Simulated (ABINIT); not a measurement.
MgF2 (Sellaite), treated twice.

```
Mg F
1.0
     4.62500    0.00000    0.00000
     0.00000    4.62500    0.00000
     0.00000    0.00000    3.05200
Mg F
2 4
Direct
  0.00000 0.00000 0.00000
  0.50000 0.50000 0.50000
  0.30300 0.30300 0.00000
  0.19700 0.80300 0.50000
  0.69700 0.69700 0.00000
  0.80300 0.19700 0.50000
```

The cell and positions come from the Crystallography Open Database and are kept as given unless a step says otherwise.

The first (ABINIT, G0W0 on PBE, norm-conserving files, 4×4×4 mesh, 67 bands, screening to 106.1 eV, Godby-Needs plasmon pole) moved the gap on the mesh from 7.15 eV to 11.27 eV.

Q: What gap does the second give (ABINIT, evGW0 on PBE, norm-conserving files, 4×4×4 mesh, 67 bands, screening to 106.1 eV, Godby-Needs plasmon pole, carried to self-consistency)?

11.86 eV, that is +0.59 eV from the first. Updating the levels in G widens the gap a little.

The 4×4×4 mesh is coarse for this cell, which bears on the long-range parts of exchange and screening.

Measured cost of this study's runs, whether or not they are used above (ABINIT, PBE, MgF2, 6 atoms, cutoff 38 Ha), all on 4 MPI ranks of AMD EPYC 9R45 (Zen 5), shared host:

| run | k-mesh | bands | screening cutoff | frequencies | runs | wall time |
| --- | --- | --- | --- | --- | --- | --- |
| SCF | 4×4×6 | – | – | – | 1 | 31 s |
| states at fixed density | 4×4×4 | 73 | – | – | 1 | 30 s |
| screening | 4×4×4 | 67 | 3.9 Ha | plasmon pole | 1 | 3 min |
| G0W0 self-energy | 4×4×4 | 67 | 3.9 Ha | plasmon pole | 1 | 6.3 s |
| evGW0 self-energy, one cycle | 4×4×4 | 67 | 3.9 Ha | plasmon pole | 3 | 5.4 to 5.7 min each |

Each time is that of one step. Some steps read the files of earlier runs, which need not all be listed here.

[Paths, hosts, dates, memory and timing lines, banners, echoed tables and standing remarks are left out of the program output.]

[Logs are printed without paths, hosts, clocks, repeated set-up lines and the standing remarks that a program may print on its own settings, such as how far it seeks lower states.]

[Runs of the session that timed out or met a known fault of the program may be left out.]

[Hosts, paths, dates, database ids (printed as entryN), source tags and the programs' standing remarks are cut or masked in the printed files.]

[G0W0 gaps are taken among the corrected bands and points alone; a level outside them can change the order at an edge.]

[Where the unnamed code stands beside ABINIT at settings called matched, ABINIT's density can come from a denser mesh and the files from another edition; pairs whose starting gaps differed by over 0.03 eV were left out, so agreement reads better than it is.]
